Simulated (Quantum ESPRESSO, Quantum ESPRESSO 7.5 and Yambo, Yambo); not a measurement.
**A GW chain in Yambo: CuI (Marshite)**

Aim: the G0W0 gap of CuI (Marshite) on PBE with spin-orbit coupling, step by step.

Program: Quantum ESPRESSO 7.5 and Yambo 5.3.0. Level of theory: PBE and many-body steps on it, plane waves. Results are calculated unless marked as measured.

Report form: the programs' logs are mostly left out.

The database entry behind the starting cell differs from later determinations by our own check (about 0.15 % long (mineral sample)), so it need not match the best structure at ambient conditions.

In doubt: a PseudoDojo file used here is known to give poor structures and forces, which bears on pressures, cells, forces and phonons.

## 1. Starting point

It takes space group F-43m (No. 216, cubic). The conventional cell has a = 6.063 Å, b = 6.063 Å, c = 6.063 Å, α = 90.00°, β = 90.00°, γ = 90.00°. Cu has 4 I at 2.63 Å nearest. Nearest to I lie 4 Cu at 2.63 Å. Farther neighbours and most contacts between anions are not listed.

The cell and positions come from the Crystallography Open Database and are kept as given unless a step says otherwise.

## 2. Ground state

This step: Quantum ESPRESSO 7.5; DFT, PBE with spin-orbit coupling, plane waves, norm-conserving pseudopotentials.

The ground-state density comes first.

pw.in

```
&control
  calculation = 'scf'
  prefix = 'x'
  outdir = 'o'
  pseudo_dir = 'pseudo'
/
&system
  ibrav = 0
  nat = 2
  ntyp = 2
  ecutwfc = 84.0
  nbnd = 46
  force_symmorphic = .true.
  noncolin = .true.
  lspinorb = .true.
/
&electrons
  conv_thr = 1e-10
  electron_maxstep = 80
  mixing_beta = 0.5
/
ATOMIC_SPECIES
  Cu 63.546 Cu.upf
  I 126.9 I.upf
CELL_PARAMETERS angstrom
  0.0000000000 3.0315000000 3.0315000000
  3.0315000000 -0.0000000000 3.0315000000
  3.0315000000 3.0315000000 0.0000000000
ATOMIC_POSITIONS crystal
  Cu 0.2500000000 0.2500000000 0.2500000000
  I 0.0000000000 0.0000000000 0.0000000000
K_POINTS automatic
  6 6 6 0 0 0
```

Launch:

```sh
> OMP_NUM_THREADS=1 mpirun -n 4 pw.x -nk 4 -in pw.in > pw.out
```

The job ended after 46 s (4 MPI ranks of Arm Neoverse V1, shared host; peak memory 0.62 GiB).

Numbers from this step:

* total energy: -8538.4540 eV
* gap: 0.9425 eV
* k of the valence top: 0, 0, 0
* k of the conduction bottom: 0, 0, 0
* least direct gap: 0.9425 eV

The gap is direct, at Γ.

## 3. Bands along the symmetry lines

The cheap functional maps the bands first; the places of the edges decide which points the dearer methods must see.

pw.in

```
&control
  calculation = 'bands'
  prefix = 'x'
  outdir = 'o'
  pseudo_dir = 'pseudo'
/
&system
  ibrav = 0
  nat = 2
  ntyp = 2
  ecutwfc = 84.0
  nbnd = 48
  force_symmorphic = .true.
  noncolin = .true.
  lspinorb = .true.
/
&electrons
  conv_thr = 1e-9
  electron_maxstep = 80
  diago_full_acc = .true.
  diago_thr_init = 5e-6
/
ATOMIC_SPECIES
  Cu 63.546 Cu.upf
  I 126.9 I.upf
CELL_PARAMETERS angstrom
  0.0000000000 3.0315000000 3.0315000000
  3.0315000000 -0.0000000000 3.0315000000
  3.0315000000 3.0315000000 0.0000000000
ATOMIC_POSITIONS crystal
  Cu 0.2500000000 0.2500000000 0.2500000000
  I 0.0000000000 0.0000000000 0.0000000000
K_POINTS crystal
  50
  0.00000000 0.00000000 0.00000000 1
  -0.06250000 -0.06250000 0.00000000 1
  -0.12500000 -0.12500000 0.00000000 1
  -0.18750000 -0.18750000 0.00000000 1
  -0.25000000 -0.25000000 0.00000000 1
  -0.31250000 -0.31250000 0.00000000 1
  -0.37500000 -0.37500000 0.00000000 1
  -0.43750000 -0.43750000 0.00000000 1
  -0.50000000 -0.50000000 0.00000000 1
  -0.48437500 -0.48437500 0.03125000 1
  -0.46875000 -0.46875000 0.06250000 1
  -0.45312500 -0.45312500 0.09375000 1
  -0.43750000 -0.43750000 0.12500000 1
  -0.42187500 -0.42187500 0.15625000 1
  -0.40625000 -0.40625000 0.18750000 1
  -0.39062500 -0.39062500 0.21875000 1
  -0.37500000 -0.37500000 0.25000000 1
  -0.37500000 0.00000000 0.37500000 1
  -0.32812500 0.00000000 0.32812500 1
  -0.28125000 0.00000000 0.28125000 1
  -0.23437500 0.00000000 0.23437500 1
  -0.18750000 0.00000000 0.18750000 1
  -0.14062500 0.00000000 0.14062500 1
  -0.09375000 0.00000000 0.09375000 1
  -0.04687500 0.00000000 0.04687500 1
  0.00000000 0.00000000 0.00000000 1
  0.00000000 0.00000000 0.06250000 1
  0.00000000 0.00000000 0.12500000 1
  0.00000000 0.00000000 0.18750000 1
  0.00000000 0.00000000 0.25000000 1
  0.00000000 0.00000000 0.31250000 1
  0.00000000 0.00000000 0.37500000 1
  0.00000000 0.00000000 0.43750000 1
  -0.00000000 0.00000000 0.50000000 1
  -0.06250000 -0.03125000 0.46875000 1
  -0.12500000 -0.06250000 0.43750000 1
  -0.18750000 -0.09375000 0.40625000 1
  -0.25000000 -0.12500000 0.37500000 1
  -0.31250000 -0.15625000 0.34375000 1
  -0.37500000 -0.18750000 0.31250000 1
  -0.43750000 -0.21875000 0.28125000 1
  -0.50000000 -0.25000000 0.25000000 1
  -0.50000000 -0.28125000 0.21875000 1
  -0.50000000 -0.31250000 0.18750000 1
  -0.50000000 -0.34375000 0.15625000 1
  -0.50000000 -0.37500000 0.12500000 1
  -0.50000000 -0.40625000 0.09375000 1
  -0.50000000 -0.43750000 0.06250000 1
  -0.50000000 -0.46875000 0.03125000 1
  -0.50000000 -0.50000000 0.00000000 1
```

Wall time 35 s (4 MPI ranks); peak memory 0.42 GiB.

This step gave:

```yaml
gap: 0.9424 eV
k_of_the_valence_top: 0, 0, 0
k_of_the_conduction_bottom: 0, 0, 0
least_direct_gap: 0.9424 eV
```

The gap is 0.942 eV, as in the run before at this level.

Electronic bands along the path, in eV, zero at the top of the highest filled band:

```tsv
point	band 33	band 34	band 35	band 36	band 37	band 38	band 39	band 40
Γ	0.00	0.00	0.00	0.00	0.94	0.94	4.65	4.65
halfway	-1.09	-1.09	-0.94	-0.94	3.03	3.03	3.21	3.21
X	-1.68	-1.68	-1.55	-1.55	2.54	2.54	2.72	2.72
halfway	-1.75	-1.60	-1.52	-1.48	2.69	2.70	3.15	3.26
U	-1.75	-1.56	-1.41	-1.33	2.90	2.92	4.32	4.54
jump to K	-1.75	-1.56	-1.41	-1.33	2.90	2.92	4.32	4.54
halfway	-1.24	-1.17	-0.56	-0.51	2.84	3.00	4.77	4.85
Γ	0.00	0.00	0.00	0.00	0.94	0.94	4.65	4.65
halfway	-0.62	-0.62	-0.45	-0.38	2.08	2.08	5.20	5.20
L	-0.91	-0.91	-0.79	-0.79	1.96	1.96	5.23	5.23
halfway	-1.46	-1.40	-1.17	-1.11	3.21	3.38	4.50	4.51
W	-1.72	-1.71	-1.42	-1.33	4.05	4.47	4.47	4.54
halfway	-1.72	-1.68	-1.49	-1.41	3.16	3.22	3.29	3.40
X	-1.68	-1.68	-1.55	-1.55	2.54	2.54	2.72	2.72
```

## 4. Empty states on the mesh, 4×4×4 mesh, 200 bands

The sums over transitions need many empty states on a uniform mesh; this step solves for them.

pw.in

```
&control
  calculation = 'nscf'
  prefix = 'x'
  outdir = 'o'
  pseudo_dir = 'pseudo'
/
&system
  ibrav = 0
  nat = 2
  ntyp = 2
  ecutwfc = 84.0
  nbnd = 200
  force_symmorphic = .true.
  noncolin = .true.
  lspinorb = .true.
/
&electrons
  conv_thr = 1e-9
  electron_maxstep = 80
  diago_full_acc = .true.
  diago_thr_init = 5e-6
/
ATOMIC_SPECIES
  Cu 63.546 Cu.upf
  I 126.9 I.upf
CELL_PARAMETERS angstrom
  0.0000000000 3.0315000000 3.0315000000
  3.0315000000 -0.0000000000 3.0315000000
  3.0315000000 3.0315000000 0.0000000000
ATOMIC_POSITIONS crystal
  Cu 0.2500000000 0.2500000000 0.2500000000
  I 0.0000000000 0.0000000000 0.0000000000
K_POINTS automatic
  4 4 4 0 0 0
```

It took 53 s on 4 MPI ranks; peak memory 0.89 GiB.

This step gave:

```
gap                                                           : 0.9425 eV
k of the valence top                                          : 0, 0, 0
k of the conduction bottom                                    : 0, 0, 0
least direct gap                                              : 0.9425 eV
k points computed                                             : 8
lowest point of the top converged band, above the valence top : 66.8532 eV
```

On this mesh the gap is 0.942 eV.

## 5. Conversion and set-up

This step: Yambo 5.3.0; conversion and set-up on PBE with spin-orbit coupling, plane waves, norm-conserving pseudopotentials.

The states are converted to the many-body program's format and the q mesh is built.

Launch:

```sh
> (cd o/x.save; p2y > p2y.log; mv SAVE ../..); yambo > setup.log
```

## 6. Screening and self-energy, 4×4×4 mesh, 200 bands, screening to 149.7 eV

G0W0 replaces the xc potential by the self-energy, built once from these orbitals. Only a window of levels is corrected, while the sums run over the empty bands that the input names.

This step: G0W0 on PBE with spin-orbit coupling, plane waves, norm-conserving pseudopotentials.

gw1.in

```
HF_and_locXC
gw0
dyson
ppa
em1d
rim_cut
RandQpts= 1000000
RandGvec= 1 RL
EXXRLvcs= 84 Ry
VXCRLvcs= 336 Ry
Chimod= "HARTREE"
% BndsRnXp
 1 | 200 |
%
NGsBlkXp= 11 Ry
% LongDrXp
 1 | 1 | 1 |
%
% GbndRnge
 1 | 200 |
%
DysSolver= "n"
ExtendOut
PPAPntXp= 27.21138 eV
% QPkrange
 1 | 1 | 33 | 40 |
%
```

Launch:

```sh
> OMP_NUM_THREADS=2 mpirun -n 2 yambo -F gw1.in -J gw1 -C gw1 > gw1.log
```

Numbers from this step:

| Quantity | Value |
| --- | --- |
| G0W0 gap on the points computed | 1.650 eV |
| starting gap on the mesh | 0.9425 eV |
| k of the valence top | 0, 0, 0 |
| k of the conduction bottom | 0, 0, 0 |
| least direct G0W0 gap on the computed points | 1.650 eV |
| Z at the valence top | 0.7620 |
| Z at the conduction bottom | 0.8154 |

The gap on the mesh goes from 0.94 eV to 1.65 eV, a correction of +0.71 eV.

Limits: finite bands, cutoff and mesh; d shell near the gap, gap tends to lie low; coarse k mesh. v1 is the top filled band, c1 the lowest empty one. Levels before and after the correction, in eV, zero at the valence-band top of each column:

```tsv
	conduction bottom	valence top
Kohn-Sham	0.94	0.00
G0W0	1.65	0.00
```

```tsv
	level	energy (eV)
Kohn-Sham	Γ v4-v1	0.000
Kohn-Sham	Γ c1-c2	0.942
Kohn-Sham	Γ c3-c4	4.652
G0W0	Γ v4-v1	0.000
G0W0	Γ c1-c2	1.650
G0W0	Γ c3-c4	5.702
```

## 7. Where the time went

Times are wall times on the hardware named with each run, good to a factor of about two.

```tsv
step	time	memory (GiB)
ground state	46 s	0.62
bands along the symmetry lines	35 s	0.42
empty states on the mesh	53 s	0.89
```

## 8. Summary of results

| Item | Value |
| --- | --- |
| PBE gap | 0.94 eV, direct |
| G0W0 gap on the mesh | 1.65 eV |
| GW settings | 4×4×4 mesh, 200 bands, screening to 149.7 eV, Godby-Needs plasmon pole |
| known limits | not at the basis limit; d shell near the gap, gap tends to lie low; coarse k mesh |

G0W0 moves the gap on the mesh from 0.94 eV to 1.65 eV (+0.71 eV), with Z of 0.76 and 0.82 at the edges. Only 1 of the mesh's irreducible points was corrected, so a valley elsewhere could overtake. The dearest step here is «screening and self-energy». Bands and cutoff are finite, so the gap is not at the basis limit. The miss can reach some tenths of an eV and take either sign; the mesh is an error of its own. In the G0W0 run levels were corrected at 1 k point alone, so a gap called «on the mesh» is the least over those, and an edge elsewhere would be missed. The 4×4×4 mesh is coarse for this cell, which bears on the long-range parts of exchange and screening. A d shell, filled or nearly so, lies near the gap. One-shot GW converges very slowly in bands there, not always from below, and on a semilocal start the gap tends to come out low; starts rich in exact exchange can overshoot instead.

[Paths, hosts, dates, memory and timing lines, banners, echoed tables and standing remarks are left out of the program output.]

[Logs are printed without paths, hosts, clocks, repeated set-up lines and the standing remarks that a program may print on its own settings, such as how far it seeks lower states.]

[Runs of the session that timed out or met a known fault of the program may be left out.]

[Hosts, paths, dates, database ids (printed as entryN), source tags and the programs' standing remarks are cut or masked in the printed files.]
